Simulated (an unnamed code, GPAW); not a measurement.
# Optical response of a layer of WSO (model structure), part 3 of 3

Wanted: the polarisability per area and the absorbance of a WSO (model structure) sheet. The cell was made here by substitution or stacking, whether or not such a phase is known. The cell is first relaxed with the unnamed code.

GPAW 26.7.0; DFT, PBE, plane-wave PAW (GPAW data sets), scalar-relativistic, RPA, optical limit.

So far. Step 3 (Ground state): There is a gap, 1.55 eV on this mesh (points off the mesh can give less), so no carriers' term is needed.

## 5. Dielectric function, RPA (continued)

Some rows of df_x.csv (energy; Re and Im without local fields; Re and Im with them):

```text
0.000000, 4.751217, -0.000000, 4.489868, 0.000000
0.460735, 4.817430, 0.059799, 4.549079, 0.053336
0.943989, 5.049991, 0.142712, 4.755776, 0.125967
1.451455, 5.572032, 0.305849, 5.212495, 0.263269
1.984998, 6.817467, 0.903665, 6.266718, 0.727629
2.546682, 7.083513, 4.667072, 6.950367, 3.676358
3.138794, 4.067855, 5.695010, 4.837464, 5.374596
3.763875, 2.689074, 3.985266, 2.615769, 4.459236
4.424758, 2.918341, 4.797760, 2.256250, 4.946623
5.124608, -0.215601, 6.336006, -0.212435, 6.065482
5.866977, -0.480878, 4.244695, -0.563765, 4.015622
6.655862, -0.848647, 2.883748, -0.912195, 2.778244
7.495775, -0.394703, 2.899897, -0.378169, 2.730099
8.391833, -0.699523, 2.948935, -0.668900, 2.752324
9.349861, -1.319957, 1.907168, -1.325353, 1.814515
10.376517, -1.051967, 1.596216, -0.958591, 1.543766
11.479449, -0.773301, 1.384488, -0.836237, 1.224884
12.667487, -1.251915, 1.000287, -1.070560, 0.962155
13.950874, -0.818613, 0.816442, -0.703548, 0.724643
15.341572, -0.673543, 0.640600, -0.578524, 0.552528
16.853625, -0.690969, 0.499878, -0.573248, 0.491321
```

Values under the direct gap are tails of Lorentzian lines. Absorbance of the free sheet, E ∥ x against photon energy; read off at these points:

```
photon energy (eV)  absorbance of the free sheet, E ∥ x (%)
              0.00                                        0
              0.50                                   0.0186
              1.00                                   0.0870
              1.50                                    0.270
              2.00                                    0.955
              2.50                                     5.12
              3.00                                     8.78
              3.43                                     11.0
              3.50                                     10.8
              4.00                                     10.0
              4.50                                     12.3
              5.00                                     17.4
              5.50                                     13.4
              6.00                                     13.0
              6.50                                     11.2
              7.00                                     9.87
              7.50                                     11.5
              8.00                                     11.4
              8.50                                     12.9
              9.00                                     11.4
              9.50                                     8.97
             10.00                                     8.37
             10.50                                     9.06
             11.00                                     7.75
             11.50                                     8.21
             12.00                                     7.82
             12.50                                     7.98
             13.00                                     5.72
             13.50                                     5.38
             14.00                                     6.04
             14.50                                     5.51
             15.00                                     5.18
             15.50                                     5.42
             16.00                                     5.58
             16.50                                     5.12
             17.00                                     4.96
             17.50                                     4.75
```

The Im polarisability per area has structure finer than the step of the table below, so its rows give means over 1 eV, whole bins alone (the curve runs from 0 to 17.9 eV). Peaks (eV: height): E ∥ x 3.4: 5.74, 5.0: 6.73.

Values under the direct gap are tails of Lorentzian lines. Im polarisability per area against photon energy; means over each step:

```
photon energy (eV)  E ∥ x (Å)  E ∥ z (Å)
                 1      0.148     4.1e-4
                 2       1.15    0.00105
                 3       4.94    0.00265
                 4       4.83    0.00734
                 5       5.61     0.0201
                 6       3.82     0.0205
                 7       2.63     0.0252
                 8       2.65     0.0426
                 9       2.23     0.0535
                10       1.50     0.0736
                11       1.26     0.0690
                12       1.14     0.0860
                13      0.785      0.124
                14      0.688      0.129
                15      0.581      0.131
                16      0.570      0.159
                17      0.477      0.169
```

The Re polarisability per area by photon energy:

```
photon energy (eV)  E ∥ x (Å)  E ∥ z (Å)
               0.0       4.49      0.307
               0.5       4.56      0.307
               1.0       4.79      0.308
               1.5       5.28      0.309
               2.0       6.31      0.311
               2.5       7.11      0.314
               3.0       5.35      0.317
               3.5       2.96      0.322
               4.0       3.24      0.326
               4.5       2.36      0.332
               5.0      0.733      0.331
               5.5     -0.583      0.329
               6.0     -0.681      0.332
               6.5     -0.951      0.339
               7.0     -0.492      0.348
               7.5     -0.381      0.355
               8.0     -0.568      0.359
               8.5     -0.839      0.357
               9.0      -1.36      0.360
               9.5      -1.28      0.369
              10.0     -0.962      0.367
              10.5      -1.03      0.358
              11.0     -0.958      0.357
              11.5     -0.841      0.380
              12.0     -0.937      0.403
              12.5     -0.993      0.395
              13.0     -0.958      0.400
              13.5     -0.735      0.381
              14.0     -0.712      0.377
              14.5     -0.702      0.387
              15.0     -0.658      0.397
              15.5     -0.560      0.413
              16.0     -0.620      0.412
              16.5     -0.598      0.408
              17.0     -0.575      0.413
              17.5     -0.544      0.434
```

## 6. Outcome

| Property | Result |
| --- | --- |
| static polarisability along x | 4.49 Å |
| strongest absorbance peak | 4.98 eV |
| peak absorbance | 17.4 % |

**Reading.** At this level (PBE, RPA) the WSO sheet has a static in-plane polarisability of 4.49 Å and absorbs 2.3 % of green light at normal incidence. In the base run the highest peak of the absorbance is 17.4 % of normally incident light, at 4.98 eV (E ∥ x, up to 18 eV). On the mesh the gap is 1.55 eV and the least direct gap 2.32 eV, so on this mesh the band edges lie at different points. Excitons and phonon-assisted transitions are missing; PBE gaps are as a rule too small, which pulls the onset down and the polarisability up. Spin-orbit coupling is left out although heavy atoms are present. The sum runs over mesh points, so small or evenly spaced maxima can still be ripples of the mesh. The curves end at 18 eV, about where the summed bands run out. GPAW gives the polarisability directly, with the Coulomb interaction cut off across the sheet. In this version of GPAW the matrix elements of the optical limit are incomplete, which can lower ε − 1 by up to a tenth where first-row anions or d states rule, and shift it by more in d metals.

Wall times in the study that this comes from, which may hold more runs than are used here (PBE, WSO, 3 atoms), all on 1 thread of Arm Neoverse V1, shared host:

| program | run | k-mesh | cutoff | local-field cutoff | wall time |
| --- | --- | --- | --- | --- | --- |
| unnamed code | cell relaxation | 9×9×1 | 420 eV | – | 41 s |

Each time is that of one step. Some steps read the files of earlier runs, which need not all be listed here.

[Machine, clock and banner lines and Python warnings are left out of the logs.]

[Logs are printed without paths, hosts, clocks, repeated set-up lines and the standing remarks that a program may print on its own settings, such as how far it seeks lower states.]

[Hosts, paths, dates, database ids (printed as entryN), source tags and the programs' standing remarks are cut or masked in the printed files.]
